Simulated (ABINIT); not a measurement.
# RbBr (Pm-3m): G0W0 in ABINIT against the wavefunction cutoff in GW

Wanted: the cheapest wavefunction cutoff in GW that holds the gap of RbBr (Pm-3m).

Main program and level: ABINIT 10.8.3; LDA and many-body steps on it, plane waves.

**1. Set-up**

Symmetry: Pm-3m, No. 221, cubic system. Conventional cell: a = 4.126 Å, b = 4.126 Å, c = 4.126 Å, α = 90.00°, β = 90.00°, γ = 90.00°. Nearest to Rb lie 8 Br at 3.57 Å. Nearest to Br lie 8 Rb at 3.57 Å. Farther neighbours and most contacts between anions are not listed.

The cell and positions are those that the Materials Project relaxed with its own functionals (PBE, PBE+U or r2SCAN), kept fixed. This is not the form that RbBr usually takes at ambient conditions.

**2. Screening, 4×4×4 mesh, 36 bands, screening to 106.1 eV**

This step: ABINIT 10.8.3; RPA screening on LDA, plane waves, norm-conserving pseudopotentials.

The RPA dielectric matrix is built and inverted for each q.

Input file run.abi:

```
acell 3*1.0 Angstrom
rprim 
  4.126077300000 0.000000000000 0.000000000000
  0.000000000000 4.126077300000 0.000000000000
  0.000000000000 0.000000000000 4.126077300000
ntypat 2
znucl 37 35
natom 2
typat 1 2
xred 
  0.000000000000 0.000000000000 0.000000000000
  0.500000000000 0.500000000000 0.500000000000
pp_dirpath "pseudos"
pseudos "Rb.upf, Br.upf"
ecut 18
ngkpt 4 4 4
nshiftk 1
shiftk 0 0 0
kptopt 1
chksymbreak 0
istwfk *1
occopt 1
irdwfk 1
optdriver 3
nband 36
ecuteps 3.9
inclvkb 2
awtr 1
symchi 1
ecutwfn 5.4
indata_prefix "in"
outdata_prefix "out"
tmpdata_prefix "tmp"
```

Launch:

```console
> OMP_NUM_THREADS=1 mpirun -n 4 abinit run.abi > log
```

Output:

```text
.Version 10.8.3 of ABINIT. v10.8.2 released Aug 2026.

 Symmetries : space group Pm -3 m (#221); Bravais cP (primitive cubic)
[... echo of the input left out ...]
== DATASET  1 ==================================================================
-   mpi_nproc: 4, omp_nthreads: 1 (-1 if OMP is not activated)

--- !DatasetInfo
iteration_state: {dtset: 1, }
dimensions: {natom: 2, nkpt: 10, mband: 36, nsppol: 1, nspinor: 1, nspden: 1, mpw: 300, }
cutoff_energies: {ecut:   5.4, pawecutdg:  -1.0, }
electrons: {nelect:   1.60000000E+01, charge:   0.00000000E+00, occopt:   1.00000000E+00, tsmear:   1.00000000E-02, }

 SCREENING: Calculation of the susceptibility and dielectric matrices

 Based on a program developped by R.W. Godby, V. Olevano, G. Onida, and L. Reining.
 Incorporated in ABINIT by V. Olevano, G.-M. Rignanese, and M. Torrent.
.Using double precision arithmetic ; gwpc =  8

[... cell and pseudopotentials left out ...]
--------------------------------------------------------------------------------

 ==== K-mesh for the wavefunctions ====
 Number of points in the irreducible wedge :    10
[... list of points left out ...]
 Together with 48 symmetry operations and time-reversal symmetry
 yields    64 points in the full Brillouin Zone.

 ==== Q-mesh for the screening function ====
 Number of points in the irreducible wedge :    10
[... list of points left out ...]
 Together with 48 symmetry operations and time-reversal symmetry
 yields    64 points in the full Brillouin Zone.

 setmesh: FFT mesh size selected  =    15x   15x   15
          total number of points  =         3375

 vcoul_init : cutoff-mode = AUXILIARY_FUNCTION
 q-points for optical limit:   1
     1)      0.000010    0.000020    0.000030

- screening: taking advantage of time-reversal symmetry
- Maximum band index for partially occupied states nbvw = 8
- Remaining bands to be divided among processors   nbcw = 28
- Number of bands treated by each node ~7

 Number of electrons calculated from density =   15.9294; Expected =   16.0000
 average of density, n =  0.033604
 r_s =    1.9224
 omega_plasma =   17.6828 [eV]

 calculating chi0 at frequencies [eV] :
  1    0.000000E+00    0.000000E+00
  2    0.000000E+00    1.768277E+01

--------------------------------------------------------------------------------
  q-point number  1        q = ( 0.000000, 0.000000, 0.000000) [r.l.u.]
--------------------------------------------------------------------------------
[... chi0 elements left out ...]
 For q-point:  0.000010 0.000020 0.000030
  dielectric constant =   2.8519
  dielectric constant without local fields =   3.3880

  Average fulfillment of the sum rule on Im[epsilon] for q-point    1 :     53.80  [%]
[... wings left out ...]
  q-point number  2        q = ( 0.250000, 0.000000, 0.000000) [r.l.u.]
--------------------------------------------------------------------------------
[... chi0 elements left out ...]
  Average fulfillment of the sum rule on Im[epsilon] for q-point    2 :     80.54  [%]

 [... 8 further q-points ...]
```

It took 3.4 s on 4 MPI ranks of Arm Neoverse V2, shared host; peak memory 0.27 GiB.

Numbers from this step:

```yaml
eps_infinity_with_local_fields_on_this_mesh_along_the_program_s_q_direction: 2.852
the_same_without_local_fields: 3.388
plasma_frequency: 17.68 eV
plane_waves_in_the_screening_matrix: 179
```

Local fields lower ε∞ by 16 %. On a Γ-centred mesh this coarse the value itself is usually too large, while a short band sum pulls it down.

**3. 5.4 Ha**

This step: G0W0 on LDA, plane waves, norm-conserving pseudopotentials.

run.abi, as its differences from that of step 2:

```diff
@@ -23,8 +23,17 @@
 irdwfk 1
-optdriver 3
+optdriver 4
 nband 36
+gwcalctyp 0
+ecutsigx 5.4
+symsigma 1
+nkptgw 2
+kptgw 
+  0.5000000000 0.5000000000 0.0000000000
+  0.0000000000 0.0000000000 0.0000000000
+bdgw 
+  6 10
+  6 11
 ecuteps 3.9
-inclvkb 2
-awtr 1
-symchi 1
+irdscr 1
+ppmodel 1
 ecutwfn 5.4
```

Output:

```text
.Version 10.8.3 of ABINIT. v10.8.2 released Aug 2026.

 Symmetries : space group Pm -3 m (#221); Bravais cP (primitive cubic)
[... echo of the input left out ...]
== DATASET  1 ==================================================================
-   mpi_nproc: 4, omp_nthreads: 1 (-1 if OMP is not activated)

--- !DatasetInfo
iteration_state: {dtset: 1, }
dimensions: {natom: 2, nkpt: 10, mband: 36, nsppol: 1, nspinor: 1, nspden: 1, mpw: 300, }
cutoff_energies: {ecut:   5.4, pawecutdg:  -1.0, }
electrons: {nelect:   1.60000000E+01, charge:   0.00000000E+00, occopt:   1.00000000E+00, tsmear:   1.00000000E-02, }

 SIGMA: Calculation of the GW corrections

 Based on a program developped by R.W. Godby, V. Olevano, G. Onida, and L. Reining.
 Incorporated in ABINIT by V. Olevano, G.-M. Rignanese, and M. Torrent.
.Using double precision arithmetic ; gwpc =  8

[... cell and pseudopotentials left out ...]
--------------------------------------------------------------------------------

 ==== K-mesh for the wavefunctions ====
 Number of points in the irreducible wedge :    10
[... list of points left out ...]
 Together with 48 symmetry operations and time-reversal symmetry
 yields    64 points in the full Brillouin Zone.

 ==== Q-mesh for screening function ====
 Number of points in the irreducible wedge :    10
[... list of points left out ...]
 Together with 48 symmetry operations and time-reversal symmetry
 yields    64 points in the full Brillouin Zone.

 vcoul_init : cutoff-mode = AUXILIARY_FUNCTION
 q-points for optical limit:   1
     1)      0.000010    0.000020    0.000030
 setmesh: FFT mesh size selected  =    18x   18x   18
          total number of points  =         5832

 Number of electrons calculated from density =   15.9294; Expected =   16.0000
 average of density, n =  0.033604
 r_s =    1.9224
 omega_plasma =   17.6828 [eV]

 === KS Band Gaps ===
  >>>> For spin  1
   Minimum direct gap =   3.8318 [eV], located at k-point      :   0.0000  0.0000  0.0000
   Fundamental gap    =   3.6730 [eV], Top of valence bands at :   0.5000  0.5000  0.0000
                                       Bottom of conduction at :   0.0000  0.0000  0.0000
 SIGMA fundamental parameters:
 PLASMON POLE MODEL  1
 number of plane-waves for SigmaX                  257
 number of plane-waves for SigmaC and W            179
 number of plane-waves for wavefunctions           257
 number of bands                                    36
 number of independent spin polarizations            1
 number of spinorial components                      1
 number of k-points in IBZ                          10
 number of q-points in IBZ                          10
 number of symmetry operations                      48
 number of k-points in BZ                           64
 number of q-points in BZ                           64
 number of frequencies for dSigma/dE                 9
 frequency step for dSigma/dE [eV]                0.25
 number of omega for Sigma on real axis              0
 max omega for Sigma on real axis  [eV]           0.00
 zcut for avoiding poles [eV]                     0.10

 EPSILON^-1 parameters (SCR file):
 dimension of the eps^-1 matrix on file            179
 dimension of the eps^-1 matrix used               179
 number of plane-waves for wavefunctions           257
 number of bands                                    36
 number of q-points in IBZ                          10
 number of frequencies                               2
 number of real frequencies                          1
 number of imag frequencies                          1

 matrix elements of self-energy operator (all in [eV])

 Perturbative Calculation

--- !SelfEnergy_ee
iteration_state: {dtset: 1, }
kpoint     : [   0.500,    0.500,    0.000, ]
spin       : 1
KS_gap     :    4.993
QP_gap     :    7.520
Delta_QP_KS:    2.527
data: !SigmaeeData |
     Band     E0 <VxcDFT>   SigX SigC(E0)      Z dSigC/dE  Sig(E)    E-E0       E
        6  -1.140 -11.931 -15.950   2.570   0.807  -0.238 -13.101  -1.170  -2.310
        7  -1.140 -11.931 -15.950   2.570   0.807  -0.238 -13.101  -1.170  -2.310
        8  -0.062 -12.655 -16.391   2.495   0.812  -0.231 -13.663  -1.008  -1.070
        9   4.931  -7.654  -3.176  -2.714   0.861  -0.161  -6.135   1.519   6.450
       10   5.895  -8.306  -3.644  -2.665   0.859  -0.164  -6.590   1.716   7.611

--- !SelfEnergy_ee
iteration_state: {dtset: 1, }
kpoint     : [   0.000,    0.000,    0.000, ]
spin       : 1
KS_gap     :    3.832
QP_gap     :    6.218
Delta_QP_KS:    2.387
data: !SigmaeeData |
     Band     E0 <VxcDFT>   SigX SigC(E0)      Z dSigC/dE  Sig(E)    E-E0       E
        6  -0.221 -12.559 -16.318   2.494   0.812  -0.231 -13.586  -1.027  -1.248
        7  -0.221 -12.559 -16.318   2.494   0.812  -0.231 -13.586  -1.027  -1.248
        8  -0.221 -12.559 -16.318   2.494   0.812  -0.231 -13.586  -1.027  -1.248
        9   3.611  -7.696  -3.395  -2.722   0.861  -0.161  -6.336   1.360   4.971
       10   5.256  -7.770  -3.246  -2.658   0.861  -0.162  -6.164   1.606   6.863
       11   5.256  -7.770  -3.246  -2.658   0.861  -0.162  -6.164   1.606   6.863

== END DATASET(S) ==============================================================
================================================================================

 -outvars: echo values of variables after computation  --------
           etotal      0.0000000000E+00
            nband          36
             nkpt          10
          spgroup         221
 [... the other variables as echoed above ...]

 Calculation completed.
```

Wall time 3.5 s (4 MPI ranks); peak memory 0.33 GiB; 14 s of CPU time.

This step gave:

```yaml
g0w0_gap_on_the_points_computed: 6.041 eV
starting_gap_on_the_mesh: 3.673 eV
k_of_the_valence_top: 0.5, 0.5, 0
k_of_the_conduction_bottom: 0, 0, 0
z_at_the_valence_top: 0.812
z_at_the_conduction_bottom: 0.861
least_direct_g0w0_gap_on_the_computed_points: 6.219 eV
```

**4. Screening, 4×4×4 mesh, 36 bands, screening to 106.1 eV**

This step: RPA screening on LDA, plane waves, norm-conserving pseudopotentials.

run.abi, as its differences from that of step 3:

```diff
@@ -23,18 +23,9 @@
 irdwfk 1
-optdriver 4
+optdriver 3
 nband 36
-gwcalctyp 0
-ecutsigx 5.4
-symsigma 1
-nkptgw 2
-kptgw 
-  0.5000000000 0.5000000000 0.0000000000
-  0.0000000000 0.0000000000 0.0000000000
-bdgw 
-  6 10
-  6 11
 ecuteps 3.9
-irdscr 1
-ppmodel 1
-ecutwfn 5.4
+inclvkb 2
+awtr 1
+symchi 1
+ecutwfn 9
 indata_prefix "in"
```

Output:

```text
.Version 10.8.3 of ABINIT. v10.8.2 released Aug 2026.

 Symmetries : space group Pm -3 m (#221); Bravais cP (primitive cubic)
[... echo of the input left out ...]
== DATASET  1 ==================================================================
-   mpi_nproc: 4, omp_nthreads: 1 (-1 if OMP is not activated)

--- !DatasetInfo
iteration_state: {dtset: 1, }
dimensions: {natom: 2, nkpt: 10, mband: 36, nsppol: 1, nspinor: 1, nspden: 1, mpw: 627, }
cutoff_energies: {ecut:   9.0, pawecutdg:  -1.0, }
electrons: {nelect:   1.60000000E+01, charge:   0.00000000E+00, occopt:   1.00000000E+00, tsmear:   1.00000000E-02, }

 SCREENING: Calculation of the susceptibility and dielectric matrices

 Based on a program developped by R.W. Godby, V. Olevano, G. Onida, and L. Reining.
 Incorporated in ABINIT by V. Olevano, G.-M. Rignanese, and M. Torrent.
.Using double precision arithmetic ; gwpc =  8

[... cell and pseudopotentials left out ...]
--------------------------------------------------------------------------------

 ==== K-mesh for the wavefunctions ====
 Number of points in the irreducible wedge :    10
[... list of points left out ...]
 Together with 48 symmetry operations and time-reversal symmetry
 yields    64 points in the full Brillouin Zone.

 ==== Q-mesh for the screening function ====
 Number of points in the irreducible wedge :    10
[... list of points left out ...]
 Together with 48 symmetry operations and time-reversal symmetry
 yields    64 points in the full Brillouin Zone.

 setmesh: FFT mesh size selected  =    18x   18x   18
          total number of points  =         5832

 vcoul_init : cutoff-mode = AUXILIARY_FUNCTION
 q-points for optical limit:   1
     1)      0.000010    0.000020    0.000030

- screening: taking advantage of time-reversal symmetry
- Maximum band index for partially occupied states nbvw = 8
- Remaining bands to be divided among processors   nbcw = 28
- Number of bands treated by each node ~7

 Number of electrons calculated from density =   15.9837; Expected =   16.0000
 average of density, n =  0.033719
 r_s =    1.9202
 omega_plasma =   17.7129 [eV]

 calculating chi0 at frequencies [eV] :
  1    0.000000E+00    0.000000E+00
  2    0.000000E+00    1.771293E+01

--------------------------------------------------------------------------------
  q-point number  1        q = ( 0.000000, 0.000000, 0.000000) [r.l.u.]
--------------------------------------------------------------------------------
[... chi0 elements left out ...]
 For q-point:  0.000010 0.000020 0.000030
  dielectric constant =   2.8607
  dielectric constant without local fields =   3.3949

  Average fulfillment of the sum rule on Im[epsilon] for q-point    1 :     54.00  [%]
[... wings left out ...]
  q-point number  2        q = ( 0.250000, 0.000000, 0.000000) [r.l.u.]
--------------------------------------------------------------------------------
[... chi0 elements left out ...]
  Average fulfillment of the sum rule on Im[epsilon] for q-point    2 :     80.51  [%]

 [... 8 further q-points ...]
```

Wall time 4.3 s (4 MPI ranks); peak memory 0.3 GiB; 17 s of CPU time.

Numbers from this step:

- ε∞ with local fields, on this mesh, along the program's q direction: 2.861
- the same without local fields: 3.395
- plasma frequency: 17.71 eV
- plane waves in the screening matrix: 179

**5. 9 Ha**

The self-energy is evaluated for the states that the input lists, and the levels follow from it, in one-shot runs by the linearised quasiparticle equation.

This step: G0W0 on LDA, plane waves, norm-conserving pseudopotentials.

run.abi, as its differences from that of step 4:

```diff
@@ -23,8 +23,17 @@
 irdwfk 1
-optdriver 3
+optdriver 4
 nband 36
+gwcalctyp 0
+ecutsigx 9
+symsigma 1
+nkptgw 2
+kptgw 
+  0.5000000000 0.5000000000 0.0000000000
+  0.0000000000 0.0000000000 0.0000000000
+bdgw 
+  6 10
+  6 11
 ecuteps 3.9
-inclvkb 2
-awtr 1
-symchi 1
+irdscr 1
+ppmodel 1
 ecutwfn 9
```

Output:

```text
.Version 10.8.3 of ABINIT. v10.8.2 released Aug 2026.

 Symmetries : space group Pm -3 m (#221); Bravais cP (primitive cubic)
[... echo of the input left out ...]
== DATASET  1 ==================================================================
-   mpi_nproc: 4, omp_nthreads: 1 (-1 if OMP is not activated)

--- !DatasetInfo
iteration_state: {dtset: 1, }
dimensions: {natom: 2, nkpt: 10, mband: 36, nsppol: 1, nspinor: 1, nspden: 1, mpw: 627, }
cutoff_energies: {ecut:   9.0, pawecutdg:  -1.0, }
electrons: {nelect:   1.60000000E+01, charge:   0.00000000E+00, occopt:   1.00000000E+00, tsmear:   1.00000000E-02, }

 SIGMA: Calculation of the GW corrections

 Based on a program developped by R.W. Godby, V. Olevano, G. Onida, and L. Reining.
 Incorporated in ABINIT by V. Olevano, G.-M. Rignanese, and M. Torrent.
.Using double precision arithmetic ; gwpc =  8

[... cell and pseudopotentials left out ...]
--------------------------------------------------------------------------------

 ==== K-mesh for the wavefunctions ====
 Number of points in the irreducible wedge :    10
[... list of points left out ...]
 Together with 48 symmetry operations and time-reversal symmetry
 yields    64 points in the full Brillouin Zone.

 ==== Q-mesh for screening function ====
 Number of points in the irreducible wedge :    10
[... list of points left out ...]
 Together with 48 symmetry operations and time-reversal symmetry
 yields    64 points in the full Brillouin Zone.

 vcoul_init : cutoff-mode = AUXILIARY_FUNCTION
 q-points for optical limit:   1
     1)      0.000010    0.000020    0.000030
 setmesh: FFT mesh size selected  =    24x   24x   24
          total number of points  =        13824

 Number of electrons calculated from density =   15.9837; Expected =   16.0000
[...]
number of omega for Sigma on real axis              0
 max omega for Sigma on real axis  [eV]           0.00
 zcut for avoiding poles [eV]                     0.10

 EPSILON^-1 parameters (SCR file):
 dimension of the eps^-1 matrix on file            179
 dimension of the eps^-1 matrix used               179
 number of plane-waves for wavefunctions           619
 number of bands                                    36
 number of q-points in IBZ                          10
 number of frequencies                               2
 number of real frequencies                          1
 number of imag frequencies                          1

 matrix elements of self-energy operator (all in [eV])

 Perturbative Calculation

--- !SelfEnergy_ee
iteration_state: {dtset: 1, }
kpoint     : [   0.500,    0.500,    0.000, ]
spin       : 1
KS_gap     :    4.993
QP_gap     :    7.548
Delta_QP_KS:    2.555
data: !SigmaeeData |
     Band     E0 <VxcDFT>   SigX SigC(E0)      Z dSigC/dE  Sig(E)    E-E0       E
        6  -1.140 -11.986 -16.072   2.580   0.807  -0.239 -13.201  -1.215  -2.355
        7  -1.140 -11.986 -16.072   2.580   0.807  -0.239 -13.201  -1.215  -2.355
        8  -0.062 -12.718 -16.513   2.507   0.812  -0.232 -13.764  -1.046  -1.108
[...]
--- !SelfEnergy_ee
iteration_state: {dtset: 1, }
kpoint     : [   0.000,    0.000,    0.000, ]
spin       : 1
KS_gap     :    3.832
QP_gap     :    6.273
Delta_QP_KS:    2.441
data: !SigmaeeData |
     Band     E0 <VxcDFT>   SigX SigC(E0)      Z dSigC/dE  Sig(E)    E-E0       E
[...]
10   5.256  -7.803  -3.305  -2.664   0.860  -0.163  -6.226   1.578   6.834
       11   5.256  -7.803  -3.305  -2.664   0.860  -0.163  -6.226   1.578   6.834

== END DATASET(S) ==============================================================
================================================================================

 -outvars: echo values of variables after computation  --------
           etotal      0.0000000000E+00
            nband          36
             nkpt          10
          spgroup         221
 [... the other variables as echoed above ...]

 Calculation completed.
```

It took 3.6 s on 4 MPI ranks; peak memory 0.36 GiB; 14 s of CPU time.

Numbers from this step:

| Property | Result |
| --- | --- |
| G0W0 gap on the points computed | 6.091 eV |
| starting gap on the mesh | 3.673 eV |
| k of the valence top | 0.5, 0.5, 0 |
| k of the conduction bottom | 0, 0, 0 |
| Z at the valence top | 0.812 |
| Z at the conduction bottom | 0.86 |
| least direct G0W0 gap on the computed points | 6.273 eV |

The gap on the mesh goes from 3.67 eV to 6.09 eV, a correction of +2.42 eV.

(Continued in part 2 of 2.)

[Paths, hosts, dates, memory and timing lines, banners, echoed tables and standing remarks are left out of the program output.]

[Logs are printed without paths, hosts, clocks, repeated set-up lines and the standing remarks that a program may print on its own settings, such as how far it seeks lower states.]

[Runs of the session that timed out or met a known fault of the program may be left out.]

[Hosts, paths, dates, database ids (printed as entryN), source tags and the programs' standing remarks are cut or masked in the printed files.]

[G0W0 gaps are taken among the corrected bands and points alone; a level outside them can change the order at an edge.]

[Where the unnamed code stands beside ABINIT at settings called matched, ABINIT's density can come from a denser mesh and the files from another edition; pairs whose starting gaps differed by over 0.03 eV were left out, so agreement reads better than it is.]
